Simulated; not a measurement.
# Monolayer ZrBr: surface electronic structure, part 2 of 4

Wanted: the bands by layer, the work function or ionisation potential, and valence spectra of monolayer ZrBr.

DFT, PBEsol, plane-wave PAW, default files, scalar-relativistic (the session's first sound run).

So far, work function, upper face (eV): step 3 (relaxation) 3.56.

### Step 4. Layer-resolved bands, DOS and potential (continued)

A(k,E), total over k along the path and E. Zero: Fermi level.

Ten even steps from '_' (0.10 eV⁻¹) to '@' (4.33 eV⁻¹), each cell a mean:
```
::**++--::::--------::::--**==::--++==++##==....----::::----
__..**==----::::::::----++==..____..==++++++::....------::::
____::**++==++****++==**++..________..::::==**==::--====++**
......::++**++====**##++............--++++++++%%@@%%##**++==
::----==++**##%%%%##++++==--------====::....::::==++++**%%%%
----------==++****==--------------::______________..--==++**
..........----::::--::..__........__________________..----::
::::::::--..______..::--::::::::::::::::::::::....::::..____
++==--::::............::::--==++++========++++++==::........
..::--====----------======--......::::--------========------
::::::::::::--------::::::::::::::::................::::----
____________......______________________________________....
____________..::....____________________________________..::
______..::==**@@%%++--..____________________________::==##@@
----==++++++**==++##++++++----::::______________..==++****==
====::....==::____--==..::--==++++==..........::++----==..__
==--::::==::________==--::--======##%%**++++####==--==..____
--==++##**::..____..--##**++==------++##++**##++##%%==....__
....--++======----======++::..__......==@@**--==**======----
::====..__..::----::..__::==--::::--++++--====--..____..::--
==--______________________..--====--..______________________
____________________________________________________________
```
Columns: k along the path (Å⁻¹) from 0 to 3.83 (not evenly spaced); rows upwards: E (eV) from -7.7 to 2.76.

A(k,E), top over k along the path and E. Zero: Fermi level.

Ten even steps from '0' (0.04 eV⁻¹) to '9' (1.96 eV⁻¹), each cell a mean:
```
021111222211121012112100111122
002111111111210000111100011111
000222222222200000011121111222
000122211222000000122223333221
111122233222111111100001122233
111111121111111110000000000112
000000000100000000000000000100
000000000000000000000000000000
110000000000001111100111100000
000111111111100000000000111111
000001111100000000000000000111
000000000000000000000000000000
000000111000000000000000000011
000124698531000000000000002479
334555645755543220000000145664
443114200341244554111112533410
432242000043233447865577434100
345761100137644333575775684100
113544333344521011159634634433
244101222100253223553453100122
430000000000013543210000000000
000000000000000000000000000000
```
Columns: k along the path (Å⁻¹) from 0 to 3.83 (not evenly spaced); rows upwards: E (eV) from -7.7 to 2.76.

A(k,E), middle over k along the path and E. Zero: Fermi level.

Ten even steps from '0' (0.02 eV⁻¹) to '9' (2.42 eV⁻¹), each cell a mean:
```
365422111123475236568511342111
027433222243651001467621144322
002765666557510000133475334566
111367655675211111355569988755
334567899865543334421123566799
333345688654333332100000124578
111124433431111111100000012443
333342111134333333344322233211
764321111122456666667777632111
234554433455542222444455665443
333333333333333333211111223333
000000011000000000000000000001
000000000000000000000000000000
000000111000000000000000000011
000000100100000000000000000010
000000000000000000000000000000
000000000000000011111111000000
011110000001110000000001111000
000111111111000000000000001111
000000111100000000000000000011
000000000000000000000000000000
000000000000000000000000000000
```
Columns: k along the path (Å⁻¹) from 0 to 3.83 (not evenly spaced); rows upwards: E (eV) from -7.7 to 2.76.

Peaks of A(k,E) at the labelled points: for each region the eleven nearest the zero at most, each over 6 % of that point's highest, and the highest may be left out; weight and spread sum the levels within three half widths or 0.3 eV, so near peaks share levels. Peaks of the spectral function, the first 40 of 84 rows:

| point | weight on | E (eV) | A (1/eV) | weight near the peak | rms spread of levels (eV) |
| --- | --- | --- | --- | --- | --- |
| S | total | -6.9 | 3.267 | 2 | 0.001 |
| S | total | -5.36 | 3.381 | 2 | 0.015 |
| S | total | -4.44 | 3.202 | 2 | 0.049 |
| S | total | -2.18 | 1.779 | 1 | 0 |
| S | total | -1.16 | 3.264 | 2 | 0.031 |
| S | total | 0.1 | 1.847 | 1 | 0 |
| S | total | 0.8 | 1.819 | 1 | 0 |
| S | top | -6.9 | 1.541 | 0.947 | 0.001 |
| S | top | -5.36 | 1.456 | 0.86 | 0.015 |
| S | top | -4.44 | 1.502 | 0.949 | 0.049 |
| S | top | -2.2 | 0.281 | 0.152 | 0 |
| S | top | -1.16 | 0.398 | 0.234 | 0.03 |
| S | top | 0.1 | 0.404 | 0.226 | 0 |
| S | top | 0.8 | 0.322 | 0.172 | 0 |
| S | middle | -5.36 | 0.462 | 0.276 | 0.015 |
| S | middle | -2.18 | 1.211 | 0.692 | 0 |
| S | middle | -1.16 | 2.458 | 1.526 | 0.031 |
| S | middle | 0.1 | 1.033 | 0.544 | 0 |
| S | middle | 0.8 | 1.167 | 0.651 | 0 |
| Γ | total | -6.48 | 1.961 | 2 | 0.203 |
| Γ | total | -6.1 | 1.977 | 2 | 0.203 |
| Γ | total | -3.76 | 5.923 | 4 | 0.061 |
| Γ | total | -2.28 | 1.945 | 2 | 0.287 |
| Γ | total | -1.72 | 1.919 | 2 | 0.287 |
| Γ | total | 0.12 | 3.686 | 2 | 0.026 |
| Γ | total | 0.74 | 5.258 | 3 | 0.012 |
| Γ | total | 1.64 | 3.532 | 2 | 0.021 |
| Γ | total | 2.74 | 2.19 | 2 | 0.174 |
| Γ | top | -6.46 | 0.725 | 0.778 | 0.203 |
| Γ | top | -6.1 | 0.805 | 0.778 | 0.203 |
| Γ | top | -3.74 | 2.69 | 1.83 | 0.061 |
| Γ | top | -2.28 | 0.379 | 0.358 | 0.287 |
| Γ | top | -1.72 | 0.366 | 0.358 | 0.287 |
| Γ | top | 0.12 | 0.511 | 0.253 | 0.026 |
| Γ | top | 0.74 | 0.997 | 0.574 | 0.011 |
| Γ | top | 1.64 | 0.707 | 0.392 | 0.021 |
| Γ | top | 2.72 | 0.872 | 0.774 | 0.172 |
| Γ | middle | -6.48 | 0.507 | 0.439 | 0.196 |
| Γ | middle | -6.12 | 0.362 | 0.439 | 0.196 |
| Γ | middle | -3.76 | 0.538 | 0.335 | 0.06 |

The DOS has structure finer than the step of the table below, so its rows give means over 1 eV, whole bins alone (the curve runs from -29.8 to 2.73 eV). Peaks (eV: height): total -27.4: 22.0, -16.8: 8.11, -5.4: 8.98, 0.8: 7.69; Br 4p -6.5: 3.54, -5.4: 7.28, -4.5: 3.44, 0.8: 0.899; Zr 4d -2.0: 3.26, -1.1: 4.44, 0.8: 6.40, 2.2: 3.24; Zr 5s -17.2: 0.367, -5.5: 0.316, -2.0: 1.07, -1.1: 0.557; Zr 5p* -2.0: 0.190, -1.1: 0.387, 0.8: 0.265, 2.2: 0.243.

* holds the states left over by the projection beside any projected weight of its own. Table of DOS by E, zero at the Fermi level; means over each step; values in states/eV/cell:

| E (eV) | total | Br 4p | Zr 4d | Zr 5s | Zr 5p* | Br 4s | Zr 4p |
| --- | --- | --- | --- | --- | --- | --- | --- |
| -29 | 0 | 0 | 0 | 0 | 0 | 0 | 0 |
| -28 | 5.19 | 0.0309 | 0.0329 | 0.0258 | 0 | 0.0138 | 5.09 |
| -27 | 6.81 | 0.0241 | 0.0289 | 0.0205 | 0 | 0.00670 | 6.72 |
| -26 | 0 | 0 | 0 | 0 | 0 | 0 | 0 |
| -25 | 0 | 0 | 0 | 0 | 0 | 0 | 0 |
| -24 | 0 | 0 | 0 | 0 | 0 | 0 | 0 |
| -23 | 0 | 0 | 0 | 0 | 0 | 0 | 0 |
| -22 | 0 | 0 | 0 | 0 | 0 | 0 | 0 |
| -21 | 0 | 0 | 0 | 0 | 0 | 0 | 0 |
| -20 | 0 | 0 | 0 | 0 | 0 | 0 | 0 |
| -19 | 0 | 0 | 0 | 0 | 0 | 0 | 0 |
| -18 | 0.0151 | 3.4e-5 | 2.1e-4 | 0.00224 | 1.5e-4 | 0.0124 | 0 |
| -17 | 3.92 | 0.0171 | 0.219 | 0.213 | 0.0346 | 3.43 | 0 |
| -16 | 0.0669 | 1.3e-4 | 0.00494 | 6.7e-4 | 4.9e-4 | 0.0606 | 0 |
| -15 | 0 | 0 | 0 | 0 | 0 | 0 | 0 |
| -14 | 0 | 0 | 0 | 0 | 0 | 0 | 0 |
| -13 | 0 | 0 | 0 | 0 | 0 | 0 | 0 |
| -12 | 0 | 0 | 0 | 0 | 0 | 0 | 0 |
| -11 | 0 | 0 | 0 | 0 | 0 | 0 | 0 |
| -10 | 0 | 0 | 0 | 0 | 0 | 0 | 0 |
| -9 | 0 | 0 | 0 | 0 | 0 | 0 | 0 |
| -8 | 0 | 0 | 0 | 0 | 0 | 0 | 0 |
| -7 | 1.32 | 1.09 | 0.139 | 0.0740 | 0.0162 | 0.00410 | 0 |
| -6 | 3.91 | 3.12 | 0.411 | 0.279 | 0.0469 | 0.0547 | 0 |
| -5 | 4.56 | 3.75 | 0.573 | 0.118 | 0.0547 | 0.0606 | 0 |
| -4 | 2.20 | 1.86 | 0.309 | 0.0125 | 0.0186 | 0.00270 | 0 |
| -3 | 0.00632 | 0.00462 | 0.00109 | 4.6e-4 | 9.5e-5 | 5.8e-5 | 0 |
| -2 | 2.86 | 0.347 | 1.95 | 0.458 | 0.0942 | 0.0156 | 0 |
| -1 | 2.93 | 0.222 | 2.24 | 0.283 | 0.171 | 0.0163 | 0 |
| 0 | 1.31 | 0.0429 | 1.20 | 0.0131 | 0.0382 | 0.00850 | 0 |
| 1 | 4.64 | 0.496 | 3.89 | 0.0432 | 0.177 | 0.0338 | 0 |
| 2 | 3.15 | 0.250 | 2.63 | 0.0579 | 0.179 | 0.0353 | 0 |

Sums over each group's atoms; a table of it gives point samples, which can step over narrow peaks. The DOS of the group by E, zero at the Fermi level; 7 of 10 lines; values in states/eV:

| E (eV) | layer 1: Br 4p | other layers: Br 4p | layer 2: Zr 4d | layer 3: Zr 4d | layer 2: Zr 5s | layer 3: Zr 5s | layer 1: Br 4s |
| --- | --- | --- | --- | --- | --- | --- | --- |
| -28 | 0.00953 | 0.00953 | 0.00876 | 0.00876 | 0.00865 | 0.00865 | 0.00470 |
| -26 | 0 | 0 | 0 | 0 | 0 | 0 | 0 |
| -24 | 0 | 0 | 0 | 0 | 0 | 0 | 0 |
| -22 | 0 | 0 | 0 | 0 | 0 | 0 | 0 |
| -20 | 0 | 0 | 0 | 0 | 0 | 0 | 0 |
| -18 | 0 | 0 | 0 | 0 | 0 | 0 | 0 |
| -16 | 0 | 0 | 0 | 0 | 0 | 0 | 3.7e-6 |
| -14 | 0 | 0 | 0 | 0 | 0 | 0 | 0 |
| -12 | 0 | 0 | 0 | 0 | 0 | 0 | 0 |
| -10 | 0 | 0 | 0 | 0 | 0 | 0 | 0 |
| -8 | 0 | 0 | 0 | 0 | 0 | 0 | 0 |
| -6 | 1.29 | 1.29 | 0.171 | 0.171 | 0.142 | 0.142 | 0.0247 |
| -4 | 1.04 | 1.04 | 0.179 | 0.179 | 0.00646 | 0.00646 | 0.00158 |
| -2 | 0.305 | 0.305 | 1.35 | 1.35 | 0.419 | 0.419 | 0.0137 |
| 0 | 0.0111 | 0.0111 | 0.447 | 0.447 | 0.00434 | 0.00434 | 0.00305 |
| 2 | 0.124 | 0.124 | 1.32 | 1.32 | 0.0329 | 0.0329 | 0.0174 |

Simulated valence spectra by photon energy, shown to 13 eV, since a deeper line would dwarf them at some energies; the 100 % can be that line's tail at the edge; this run's widths, added to any smearing of the DOS itself: Gaussian 0.2 eV, Lorentzian 0.1 eV plus 0.05 an eV of depth. The intensity by binding energy, zero at the Fermi level; values in % of the maximum within 13 eV:

| binding energy (eV) | 150 eV | 1486.7 eV | 5950 eV |
| --- | --- | --- | --- |
| -1.0 | 1.18 | 0.929 | 0.858 |
| -0.5 | 1.81 | 1.29 | 1.08 |
| 0.0 | 8.86 | 4.74 | 2.52 |
| 0.5 | 19.2 | 10.1 | 5.20 |
| 1.0 | 87.0 | 45.8 | 24.8 |
| 1.5 | 77.0 | 40.1 | 21.4 |
| 2.0 | 75.6 | 43.4 | 29.4 |
| 2.5 | 12.3 | 8.24 | 6.59 |
| 3.0 | 5.97 | 5.17 | 4.75 |
| 3.5 | 12.1 | 12.1 | 11.6 |
| 4.0 | 41.8 | 43.2 | 41.1 |
| 4.5 | 58.6 | 61.1 | 58.8 |
| 5.0 | 63.9 | 66.9 | 66.0 |
| 5.5 | 90.3 | 95.0 | 95.3 |
| 6.0 | 57.9 | 61.3 | 62.1 |
| 6.5 | 50.7 | 53.9 | 54.0 |
| 7.0 | 21.1 | 22.5 | 22.5 |
| 7.5 | 6.22 | 6.65 | 6.89 |
| 8.0 | 3.31 | 3.57 | 3.87 |
| 8.5 | 2.28 | 2.48 | 2.82 |
| 9.0 | 1.78 | 1.97 | 2.35 |
| 9.5 | 1.52 | 1.70 | 2.13 |
| 10.0 | 1.38 | 1.56 | 2.05 |
| 10.5 | 1.31 | 1.49 | 2.06 |
| 11.0 | 1.30 | 1.49 | 2.14 |
| 11.5 | 1.34 | 1.53 | 2.30 |
| 12.0 | 1.43 | 1.63 | 2.54 |
| 12.5 | 1.58 | 1.78 | 2.89 |

Maxima picked by a test of local sharpness, so broad peaks and shoulders can be missing; peaks within 0.45 eV of a curve's cut are left out. Valence peaks, by row:

| photon energy (eV) | binding energy (eV) | height (% of the maximum within 13 eV) | main shell | its share (%) |
| --- | --- | --- | --- | --- |
| 150 | 27.45 | 157.3 | Zr 4p | 99.01 |
| 150 | 16.85 | 65.34 | Br 4s | 91.61 |
| 150 | 5.4 | 95.29 | Br 4p | 76.35 |
| 150 | 4.5 | 58.86 | Br 4p | 77.16 |
| 150 | 1.9 | 80.64 | Zr 4d | 84.57 |
| 150 | 1.1 | 100 | Zr 4d | 89.87 |
| 1487 | 27.45 | 254 | Zr 4p | 99.51 |
| 1487 | 16.85 | 62.06 | Br 4s | 93.62 |
| 1487 | 5.4 | 100 | Br 4p | 87.38 |
| 1487 | 4.5 | 61.36 | Br 4p | 88.9 |
| 1487 | 1.95 | 45.3 | Zr 4d | 67.12 |
| 1487 | 1.1 | 52.57 | Zr 4d | 78.2 |
| 5950 | 27.45 | 316.3 | Zr 4p | 99.5 |
| 5950 | 16.85 | 132.8 | Br 4s | 97.06 |
| 5950 | 5.4 | 100 | Br 4p | 88.22 |
| 5950 | 4.5 | 59.07 | Br 4p | 93.24 |
| 5950 | 2 | 29.95 | Br 4p | 36.28 |
| 5950 | 1.1 | 28.5 | Zr 4d | 44.91 |

From the Fermi level. Planar mean, electrostatic potential against z:

z (Å), planar mean, electrostatic potential (eV) and a bar from the least value:
```
      0.0        3.6 ##############################
      0.5        3.6 ##############################
      1.0        3.6 ##############################
      1.5        3.6 ##############################
      2.0        3.6 ##############################
      2.5        3.6 ##############################
      3.0        3.6 ##############################
      3.5        3.6 ##############################
      4.0        3.6 ##############################
      4.5        3.6 ##############################
      5.0        3.5 ##############################
      5.5        3.5 ##############################
      6.0        3.2 #############################
      6.5        1.8 ###########################
      7.0       -5.2 ###############
      7.5      -12.6 ###
      8.0       -9.4 #########
      8.5       -4.5 #################
      9.0      -11.6 #####
      9.5      -14.5 
     10.0       -6.9 #############
     10.5       -1.2 ######################
     11.0       -4.9 ################
     11.5      -13.6 ##
     12.0      -13.1 ##
     12.5       -5.4 ###############
     13.0       -7.8 ###########
     13.5      -12.8 ###
     14.0       -7.3 ############
     14.5        1.3 ##########################
     15.0        3.1 #############################
     15.5        3.5 ##############################
     16.0        3.5 ##############################
     16.5        3.6 ##############################
     17.0        3.6 ##############################
     17.5        3.6 ##############################
     18.0        3.6 ##############################
     18.5        3.6 ##############################
     19.0        3.6 ##############################
     19.5        3.6 ##############################
     20.0        3.6 ##############################
     20.5        3.6 ##############################
```

The intensity has structure finer than the step of the table below, so its rows give means over 2 eV, whole bins alone (the curve runs from -29.8 to 1.43 eV). Peaks (eV: height): Br K-beta valence -5.4: 100.0; Br K-beta valence, E along x -5.0: 92.8; Br K-beta valence, E along y -5.0: 93.0; Br K-beta valence, E along z -5.5: 118; Br L3-N1 -16.9: 100.0.

Shapes are the site's partial DOS without matrix elements, which overweights lines from ligand s bands. Intensity against emission energy less the core level's binding energy, zero at the Fermi level; means over each step; values in % of the unpolarised maximum:

| emission energy less the core level's binding energy (eV) | Br K-beta valence | Br K-beta valence, E along x | Br K-beta valence, E along y | Br K-beta valence, E along z | Br L3-N1 | Zr L-beta2 |
| --- | --- | --- | --- | --- | --- | --- |
| -28 | 0.948 | 0.891 | 0.892 | 1.06 | 1.18 | 1.02 |
| -26 | 0.924 | 0.887 | 0.888 | 0.996 | 1.39 | 0.786 |
| -24 | 0.869 | 0.856 | 0.856 | 0.894 | 2.00 | 0.526 |
| -22 | 0.998 | 0.996 | 0.996 | 1.00 | 3.79 | 0.605 |
| -20 | 1.27 | 1.28 | 1.28 | 1.25 | 10.2 | 1.02 |
| -18 | 1.75 | 1.79 | 1.78 | 1.68 | 52.1 | 2.92 |
| -16 | 2.41 | 2.45 | 2.44 | 2.34 | 61.0 | 3.59 |
| -14 | 3.49 | 3.51 | 3.51 | 3.46 | 11.8 | 1.68 |
| -12 | 5.87 | 5.90 | 5.90 | 5.82 | 4.17 | 1.74 |
| -10 | 12.1 | 12.3 | 12.3 | 11.8 | 2.20 | 2.82 |
| -8 | 35.4 | 36.2 | 36.2 | 33.6 | 1.76 | 7.56 |
| -6 | 87.8 | 82.4 | 82.5 | 98.6 | 3.79 | 23.8 |
| -4 | 71.4 | 75.0 | 74.9 | 64.4 | 1.98 | 29.8 |
| -2 | 28.7 | 29.5 | 29.4 | 27.1 | 1.44 | 76.7 |
| 0 | 12.3 | 12.3 | 12.3 | 12.4 | 0.810 | 44.2 |

Sums over each group's atoms; left-over states aren't shared out by site. Site centres, by row:

| group | element | shell | occupied states | centre of occupied part (eV) | centre up to the window's top (eV) |
| --- | --- | --- | --- | --- | --- |
| layer 1 | Br | 4s | 1.84 | -16.44 | -16.02 |
| layer 1 | Br | 4p | 5.238 | -5.302 | -4.823 |
| layer 2 | Zr | 5s | 0.7453 | -6.047 | -5.39 |
| layer 2 | Zr | 4p | 5.907 | -27.48 | -27.48 |
| layer 2 | Zr | 4d | 3.051 | -3.151 | -0.593 |
| layer 3 | Zr | 5s | 0.7453 | -6.047 | -5.39 |
| layer 3 | Zr | 4p | 5.907 | -27.48 | -27.48 |
| layer 3 | Zr | 4d | 3.051 | -3.151 | -0.593 |
| other layers | Br | 4s | 1.84 | -16.44 | -16.02 |
| other layers | Br | 4p | 5.238 | -5.302 | -4.823 |

Window up to 2.7 eV. Shell moments, by row:

| element | shell | occupied states an atom | centre of occupied part (eV) | rms width of occupied part (eV) | centre up to the window's top (eV) | rms width up to the window's top (eV) |
| --- | --- | --- | --- | --- | --- | --- |
| Br | 4s | 1.84 | -16.44 | 2.618 | -16.02 | 3.74 |
| Br | 4p | 5.238 | -5.302 | 2.06 | -4.823 | 2.627 |
| Zr | 5s | 0.7453 | -6.047 | 6.466 | -5.39 | 6.555 |
| Zr | 4p | 5.907 | -27.48 | 0.223 | -27.48 | 0.223 |
| Zr | 5p* | 0.2203 | -3.896 | 4.297 | -1.099 | 4.104 |
| Zr | 4d | 3.051 | -3.151 | 4.064 | -0.593 | 3.506 |

Table of broadened DOS, unweighted empty DOS by E, zero at the Fermi level; read off at these points:

| E (eV) | broadened DOS, unweighted empty DOS (states/eV/cell) |
| --- | --- |
| -0.93 | 8.2e-6 |
| -0.82 | 6.4e-5 |
| -0.72 | 4.0e-4 |
| -0.62 | 0.00206 |
| -0.53 | 0.00872 |
| -0.42 | 0.0305 |
| -0.33 | 0.0887 |
| -0.23 | 0.217 |
| -0.12 | 0.450 |
| -0.03 | 0.804 |
| 0.07 | 1.26 |
| 0.17 | 1.78 |
| 0.28 | 2.33 |
| 0.38 | 2.94 |
| 0.47 | 3.63 |
| 0.68 | 5.04 |
| 0.78 | 5.45 |
| 0.88 | 5.48 |
| 0.97 | 5.16 |
| 1.07 | 4.65 |
| 1.18 | 4.13 |
| 1.27 | 3.71 |
| 1.38 | 3.45 |
| 1.48 | 3.33 |
| 1.57 | 3.29 |
| 1.68 | 3.28 |
| 1.77 | 3.25 |
| 1.88 | 3.22 |
| 1.98 | 3.20 |
| 2.08 | 3.18 |

The spectra weight each projected shell by its atomic cross section (Dirac–Hartree–Slater) and angular factor, for unpolarised light with the analyser at 54.7° from the beam. Broadening, on top of any smearing of the DOS itself: a Gaussian of 0.2 eV and a Lorentzian of 0.1 eV plus 0.05 times the binding energy (full widths), Fermi edge at 77 K. Each atom is damped by exp[−depth/(λ cos θ)], θ = 0° from the normal, λ from the universal curve. Curves are cut 10 eV under the photon energy, above any shell that the free atom's threshold puts out of reach, or at the lower edge of the window: 29.8 eV at 150 eV, 29.8 eV at 1486.7 eV and 29.8 eV at 5950 eV. A star in tables and legends marks shells that hold the states left over by the projection (0.8 % of the filled ones), a stand-in for orbitals that the files don't project on. Dipole terms alone, which is rough above 3 keV; no background, satellites or final-state effects.

How the area divides among the shells (%):

| shell | 150 eV | 1486.7 eV | 5950 eV |
| --- | --- | --- | --- |
| Br 4s | 13.2 | 10.7 | 19.3 |
| Br 4p | 21.3 | 21.4 | 17.5 |
| Zr 4p | 43.5 | 59.1 | 59.6 |
| Zr 4d | 20.9 | 8.0 | 2.0 |

Run time: 16 s on 2 threads of Arm Neoverse V2, shared host (SCF, states at listed k-points, fields at the nuclei and DOS, PBEsol, ZrBr, 4 atoms, k-mesh 12×12×1, cutoff 420 eV).

(Continued in part 3 of 4.)

[Logs are printed without paths, hosts, clocks, repeated set-up lines and the standing remarks that a program may print on its own settings, such as how far it seeks lower states.]

[Hosts, paths, dates, database ids (printed as entryN), source tags and the programs' standing remarks are cut or masked in the printed files.]

[Maps of the electrostatic potential energy from the program leave out the sawtooth potential of an applied field or a dipole correction, so their vacuum need not be flat; work functions include it.]
